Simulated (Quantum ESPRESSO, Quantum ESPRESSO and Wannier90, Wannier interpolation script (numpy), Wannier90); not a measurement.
# FeCo: anisotropy of the anomalous Hall effect

The moments of FeCo are set along different axes. Does the Hall vector follow them, and does its size change?

Main program and level: Quantum ESPRESSO and Wannier90; PBE, plane waves, spinors with spin–orbit coupling; Wannier interpolation.

This is a report of a sequence of runs, with most program output left out.

### Step 1. Starting point

Symmetry: Pm-3m, No. 221, cubic system. Conventional cell: a = 2.857 Å, b = 2.857 Å, c = 2.857 Å, α = 90.00°, β = 90.00°, γ = 90.00°. Fe has 8 Co at 2.47 Å nearest. Nearest to Co lie 8 Fe at 2.47 Å. Farther neighbours are not listed.

The cell is taken from the Crystallography Open Database. 

### Step 2. SCF on spinors, Quantum ESPRESSO

Anomalous and spin Hall currents need spin–orbit coupling here, so the states are spinors from the start. The run fixes the density and the energy scale for the windows of the Wannier step. With the coupling on, the direction of the moments lowers the symmetry and decides which components may be finite.

Starting order: parallel moments, majority spin along (0.00, 0.00, 1.00).

File scf.in:

```
&control
  calculation = 'scf', prefix = 'w', outdir = './tmp', pseudo_dir = './pseudo'
/
&system
  ibrav = 0, nat = 2, ntyp = 2
  ecutwfc = 82
  occupations = 'smearing', smearing = 'fd', degauss = 0.003675
  nbnd = 55
  noncolin = .true., lspinorb = .true.
  starting_magnetization(1) = 0.262, angle1(1) = 0.0000, angle2(1) = 0.0000
  starting_magnetization(2) = 0.176, angle1(2) = 0.0000, angle2(2) = 0.0000
/
&electrons
  conv_thr = 1e-09, mixing_beta = 0.4, mixing_mode = 'plain', electron_maxstep = 100
/
CELL_PARAMETERS angstrom
 2.85700000 0.00000000 0.00000000
 0.00000000 2.85700000 0.00000000
 0.00000000 0.00000000 2.85700000
ATOMIC_SPECIES
 Fe 1.0 Fe.upf
 Co 1.0 Co.upf
ATOMIC_POSITIONS crystal
 Fe 0.50000000 0.50000000 0.50000000
 Co 0.00000000 0.00000000 0.00000000
K_POINTS automatic
 7 7 7 0 0 0
```

Command:

```
$ OMP_NUM_THREADS=1 mpirun -n 4 pw.x -nk 4 -in scf.in > scf.out
```

Elapsed: 20 s, on 4 MPI ranks of Intel Xeon 6975P-C (Granite Rapids), shared host.

Numbers from this step:

| Item | Value |
| --- | --- |
| Fermi energy | 18.41 eV |
| magnetization | 0, 0, 4.55 μB |
| absolute magnetization | 4.89 μB |

The run ends ferromagnetic, in the typed pattern.

### Step 3. States on the Wannier mesh

This interface needs every point of a uniform mesh, without symmetry, and many empty states for the outer window.

File nscf.in:

```
&control
  calculation = 'nscf', prefix = 'w', outdir = './tmp', pseudo_dir = './pseudo', verbosity = 'low'
/
&system
  ibrav = 0, nat = 2, ntyp = 2
  ecutwfc = 82
  occupations = 'smearing', smearing = 'fd', degauss = 0.003675
  nbnd = 90
  noncolin = .true., lspinorb = .true.
  starting_magnetization(1) = 0.262, angle1(1) = 0.0000, angle2(1) = 0.0000
  starting_magnetization(2) = 0.176, angle1(2) = 0.0000, angle2(2) = 0.0000
  nosym = .true., noinv = .true.
/
&electrons
  conv_thr = 1e-09, mixing_beta = 0.4, mixing_mode = 'plain', electron_maxstep = 100, diago_full_acc = .true.
/
CELL_PARAMETERS angstrom
 2.85700000 0.00000000 0.00000000
 0.00000000 2.85700000 0.00000000
 0.00000000 0.00000000 2.85700000
ATOMIC_SPECIES
 Fe 1.0 Fe.upf
 Co 1.0 Co.upf
ATOMIC_POSITIONS crystal
 Fe 0.50000000 0.50000000 0.50000000
 Co 0.00000000 0.00000000 0.00000000
K_POINTS crystal
125
 0.0000000000 0.0000000000 0.0000000000 0.00800000
 0.0000000000 0.0000000000 0.2000000000 0.00800000
 0.0000000000 0.0000000000 0.4000000000 0.00800000
 ... (the rest of the uniform mesh)
```

Command:

```
$ OMP_NUM_THREADS=1 mpirun -n 4 pw.x -nk 4 -in nscf.in > nscf.out
```

The job ended after 67 s (4 MPI ranks).

### Step 4. Overlaps, projections and spin matrices

Overlaps between neighbouring points give spreads and the position operator; the spin matrices serve the spin current.

File pw2wan.in:

```
&inputpp
  outdir = './tmp', prefix = 'w', seedname = 'w'
  write_mmn = .true., write_amn = .true., write_spn = .true., spn_formatted = .true.
/
```

Command:

```
$ OMP_NUM_THREADS=1 mpirun -n 4 pw2wannier90.x -in pw2wan.in > pw2wannier90.out
```

It took 19 s on 4 MPI ranks.

### Step 5. Wannier90

Wannier90 first disentangles the subspace, then fixes the gauge.

File w.win:

```
num_wann = 36
num_bands = 74
exclude_bands = 1-16
dis_win_max = 68.38
dis_froz_max = 21.41
dis_num_iter = 200
dis_conv_tol = 1e-7
dis_mix_ratio = 0.8
num_iter = 200
conv_tol = 1e-6
conv_window = 4
num_print_cycles = 50
guiding_centres = true
spinors = true
spn_formatted = true
write_u_matrices = true
begin projections
f=0.500000,0.500000,0.500000:s;p;d
f=0.000000,0.000000,0.000000:s;p;d
end projections
begin unit_cell_cart
ang
 2.85700000 0.00000000 0.00000000
 0.00000000 2.85700000 0.00000000
 0.00000000 0.00000000 2.85700000
end unit_cell_cart
begin atoms_frac
Fe 0.50000000 0.50000000 0.50000000
Co 0.00000000 0.00000000 0.00000000
end atoms_frac
mp_grid = 5 5 5
begin kpoints
 0.0000000000 0.0000000000 0.0000000000
 0.0000000000 0.0000000000 0.2000000000
 0.0000000000 0.0000000000 0.4000000000
 ... (the rest of the uniform mesh)
end kpoints
```

Command:

```
$ OMP_NUM_THREADS=1 mpirun -n 4 wannier90.x w > wannier90.out
```

This step gave:

| Property | Result |
| --- | --- |
| gauge-invariant spread | 19.67 Å² |
| diagonal spread | 0.003129 Å² |
| off-diagonal spread | 4.621 Å² |
| total spread | 24.29 Å² |

Interpolated by postw90 (geninterp) along a path through the zone, the model misses the run's bands near the Fermi energy by 21 meV r.m.s. (164 meV at most).

### Step 6. Berry-phase sums

Now the model is summed over the zone. Several meshes show the convergence; the finer ones use the symmetry of the state to skip equivalent points.

A script takes Wannier90's subspace and gauge as they are, with no iterations of its own, and reads the exact spin matrices. Pairs of states closer than 0.02 eV are damped in the spin and orbital sums (the key broadening serves the optics alone). Meshes are rounded to multiples of the Wannier mesh, and the results are averaged over the point group, which imposes its zeros and equalities. The key l_leaves_out drops the listed p shells from the orbital operator. Vectors are given as (σ_yz, σ_zx, σ_xy). The axis is that of the majority spin, which the programs print as a positive magnetization (up less down electrons); the magnetic moment of electrons points against their spin, so papers that count along it give the other sign.

File berry.in:

```
seed = w
model = wannier90
reduce_mesh = true
fermi_energy = 18.41456
temperature = 100
threads = 4
electrons = 17
moments = -0.000 -0.000 2.872  0.000 0.000 1.821
meshes = 35 35 35  75 75 75  110 110 110
outer_window = 9.12 68.38
frozen_window = 9.12 21.41
l_leaves_out = 2 5  # p shells of the metals
broadening = 0.05
plane = -0.5 -0.5 -0.0  1 0 0  0 1 0
plane_points = 61
node_window = 0.2
node_mesh = 14
```

Command:

```
$ python berry.py berry.in
```

Wall time 2.7 min (4 threads); peak memory 0.6 GiB; 9.9 min of CPU time.

The model follows the run's bands within 1.5 eV of the Fermi energy to 21 meV r.m.s. and 164 meV at worst, inside the 50 and 400 meV that were set as limits.

On the meshes from coarse to fine the Hall conductivity along the spin axis at 100 K reads -220, -166 and -231 S/cm. The last step changes it by about 28 %, so the sum is not converged.

On the meshes from coarse to fine the spin Hall component z:xy at 100 K reads -10, -3 and -11 (hbar/e) S/cm. The value is small, and the last step changes it by about 8.

T = 100 K, mesh [110, 110, 110]. The anomalous Hall conductivity, xy by shift of the Fermi energy, zero at the neutral filling:

```
shift of the Fermi energy (eV)  anomalous Hall conductivity, xy (S/cm)
                         -1.50                                    1073
                         -1.40                                   -30.3
                         -1.30                                    -181
                         -1.20                                    -524
                         -1.10                                    -425
                         -1.00                                    -474
                         -0.90                                    -154
                         -0.80                                   -90.2
                         -0.65                                    -114
                         -0.55                                    -118
                         -0.45                                    -121
                         -0.35                                   -83.8
                         -0.25                                    -170
                         -0.15                                    -199
                         -0.05                                    -221
                          0.00                                    -231
                          0.05                                    -286
                          0.15                                    -257
                          0.25                                    14.6
                          0.35                                    -352
                          0.45                                    -825
                          0.55                                    -416
                          0.65                                    -200
                          0.80                                     395
                          0.90                                     682
                          1.00                                    -478
                          1.10                                    -136
                          1.20                                     350
                          1.30                                     111
                          1.40                                    48.7
                          1.50                                   -98.9
```

T = 100 K, mesh [110, 110, 110]. Table of spin Hall conductivity, z:xy by shift of the Fermi energy, zero at the neutral filling:

```
shift of the Fermi energy (eV)  spin Hall conductivity, z:xy ((hbar/e) S/cm)
                         -1.50                                           239
                         -1.40                                           113
                         -1.30                                           150
                         -1.20                                           115
                         -1.10                                           224
                         -1.00                                           191
                         -0.90                                           114
                         -0.80                                          27.9
                         -0.65                                          27.8
                         -0.55                                          19.1
                         -0.45                                            26
                         -0.35                                          30.1
                         -0.25                                          -0.7
                         -0.15                                         -20.4
                         -0.05                                           -18
                          0.00                                         -11.4
                          0.05                                          -8.2
                          0.15                                          57.1
                          0.25                                           212
                          0.35                                         -60.2
                          0.45                                          34.3
                          0.55                                          65.8
                          0.65                                           256
                          0.80                                           590
                          0.90                                           578
                          1.00                                           242
                          1.10                                          50.5
                          1.20                                          51.7
                          1.30                                           135
                          1.40                                           198
                          1.50                                           316
```

### Step 7. Self-consistent run, Quantum ESPRESSO

The moments are set along another axis, and the chain is run anew.

Starting order: parallel moments, majority spin along (0.58, 0.58, 0.58).

Edit scf.in of step 2 so:

```diff
@@ -9,4 +9,4 @@
   noncolin = .true., lspinorb = .true.
-  starting_magnetization(1) = 0.262, angle1(1) = 0.0000, angle2(1) = 0.0000
-  starting_magnetization(2) = 0.176, angle1(2) = 0.0000, angle2(2) = 0.0000
+  starting_magnetization(1) = 0.262, angle1(1) = 54.7356, angle2(1) = 45.0000
+  starting_magnetization(2) = 0.176, angle1(2) = 54.7356, angle2(2) = 45.0000
 /
```

Command:

```
$ OMP_NUM_THREADS=1 mpirun -n 4 pw.x -nk 4 -in scf.in > scf.out
```

The job ended after 23 s (4 MPI ranks).

Numbers from this step:

* Fermi energy: 18.41 eV
* magnetization: 2.63, 2.63, 2.63 μB
* absolute magnetization: 4.89 μB

The run ends ferromagnetic, in the typed pattern.

### Step 8. Wannier90

Wannier90 is run for this member, with up to 200 localisation steps.

Edit w.win of step 5 so:

```diff
@@ -3,3 +3,3 @@
 exclude_bands = 1-16
-dis_win_max = 68.38
+dis_win_max = 68.37
 dis_froz_max = 21.41
```

Command:

```
$ OMP_NUM_THREADS=1 mpirun -n 4 wannier90.x w > wannier90.out
```

Numbers from this step:

* gauge-invariant spread: 19.67 Å²
* diagonal spread: 0.003234 Å²
* off-diagonal spread: 4.611 Å²
* total spread: 24.28 Å²

Interpolated by postw90 (geninterp) along a path through the zone, the model misses the run's bands near the Fermi energy by 20 meV r.m.s. (163 meV at most).

### Step 9. Interpolation on dense meshes

The same sums are made on Wannier90's model.

File berry.in:

```
seed = w
model = wannier90
reduce_mesh = true
fermi_energy = 18.41455
temperature = 100
threads = 4
electrons = 17
moments = 1.658 1.658 1.658  1.052 1.052 1.052
meshes = 25 25 25  60 60 60  90 90 90
outer_window = 9.12 68.37
frozen_window = 9.12 21.41
l_leaves_out = 2 5  # p shells of the metals
broadening = 0.05
plane = -0.5 -0.5 -0.0  1 0 0  0 1 0
plane_points = 61
node_window = 0.2
node_mesh = 14
```

Command:

```
$ python berry.py berry.in
```

Wall time 1.7 min (4 threads); peak memory 0.6 GiB; 6.2 min of CPU time.

The model follows the run's bands within 1.5 eV of the Fermi energy to 20 meV r.m.s. and 163 meV at worst, inside the 50 and 400 meV that were set as limits.

On the meshes from coarse to fine the Hall conductivity along the spin axis at 100 K reads -281, -257 and -295 S/cm. The last step changes it by about 13 %, so the sum is not converged.

T = 100 K, mesh [90, 90, 90]. Anomalous Hall conductivity, yz = zx = xy against shift of the Fermi energy, zero at the neutral filling:

```
shift of the Fermi energy (eV)  anomalous Hall conductivity, yz = zx = xy (S/cm)
                         -1.50                                               438
                         -1.40                                               -24
                         -1.35                                             -43.3
                         -1.25                                              -194
                         -1.20                                              -452
                         -1.10                                              -433
                         -1.00                                              -390
                         -0.95                                              -340
                         -0.85                                             -42.8
                         -0.75                                              -358
                         -0.70                                              -180
                         -0.60                                              -101
                         -0.55                                             -79.5
                         -0.45                                             -74.8
                         -0.35                                             -55.8
                         -0.30                                             -76.8
                         -0.20                                              -170
                         -0.10                                              -170
                         -0.05                                              -149
                          0.00                                              -170
                          0.05                                              -143
                          0.10                                              -115
                          0.20                                              40.5
                          0.30                                             -95.1
                          0.35                                              -138
                          0.45                                              -623
                          0.55                                              -375
                          0.60                                              -292
                          0.70                                               397
                          0.75                                               288
                          0.85                                              52.4
                          0.95                                              34.8
                          1.00                                              -161
                          1.10                                              -188
                          1.20                                              -138
                          1.25                                             -19.9
                          1.35                                             -24.4
                          1.40                                             -16.5
                          1.50                                             -40.6
```

### Step 10. The runs together

```
                          run  Hall conductivity along the spin axis (S/cm)  miss along the path near the Fermi energy, r.m.s. (eV)  Hall vector (S/cm)
spin along (0.00, 0.00, 1.00)                                          -231                                                  0.0212        (0, 0, -231)
spin along (0.58, 0.58, 0.58)                                          -295                                                  0.0204  (-170, -170, -170)
```

### Step 11. Results

* Hall conductivity along the spin axis, spin along (0.00, 0.00, 1.00): -231 S/cm, in doubt
* Hall conductivity along the spin axis, spin along (0.58, 0.58, 0.58): -295 S/cm, in doubt

**Reading.** The part along the spin axis is -231 and -295 S/cm for the axes in turn; the spread, 64, is no larger than the last mesh step of the sums (64), so no anisotropy is resolved. In doubt for spin along (0.00, 0.00, 1.00): the Hall value (not converged in the mesh) and the spin Hall value (on the coarsest mesh the averaging over the point group removed a part that isn't small against it). In doubt for spin along (0.58, 0.58, 0.58): the Hall value (not converged in the mesh). The free energies of the axes agree within 0.05 meV a cell, too close to name an easy axis. Only the intrinsic part is computed; wherever there are carriers, scattering adds side-jump and skew parts of either sign. The typed magnetic state was kept; it was not shown to be the lowest, and a real sample may order otherwise.

[Logs and program files are shortened in this print: banners, set-up blocks, solver, clock and traceback lines can be left out without a mark of their own.]

[Logs are printed without paths, hosts, clocks, repeated set-up lines and the standing remarks that a program may print on its own settings, such as how far it seeks lower states.]

[Hosts, paths, dates, database ids (printed as entryN), source tags and the programs' standing remarks are cut or masked in the printed files.]

[Where a cell is said to come from a database of computed structures, the database is the Materials Project.]

[Lattice constants of own cells that a recipe calls measured were typed without a cited source.]

[This study's Quantum ESPRESSO runs used version 7.5.]
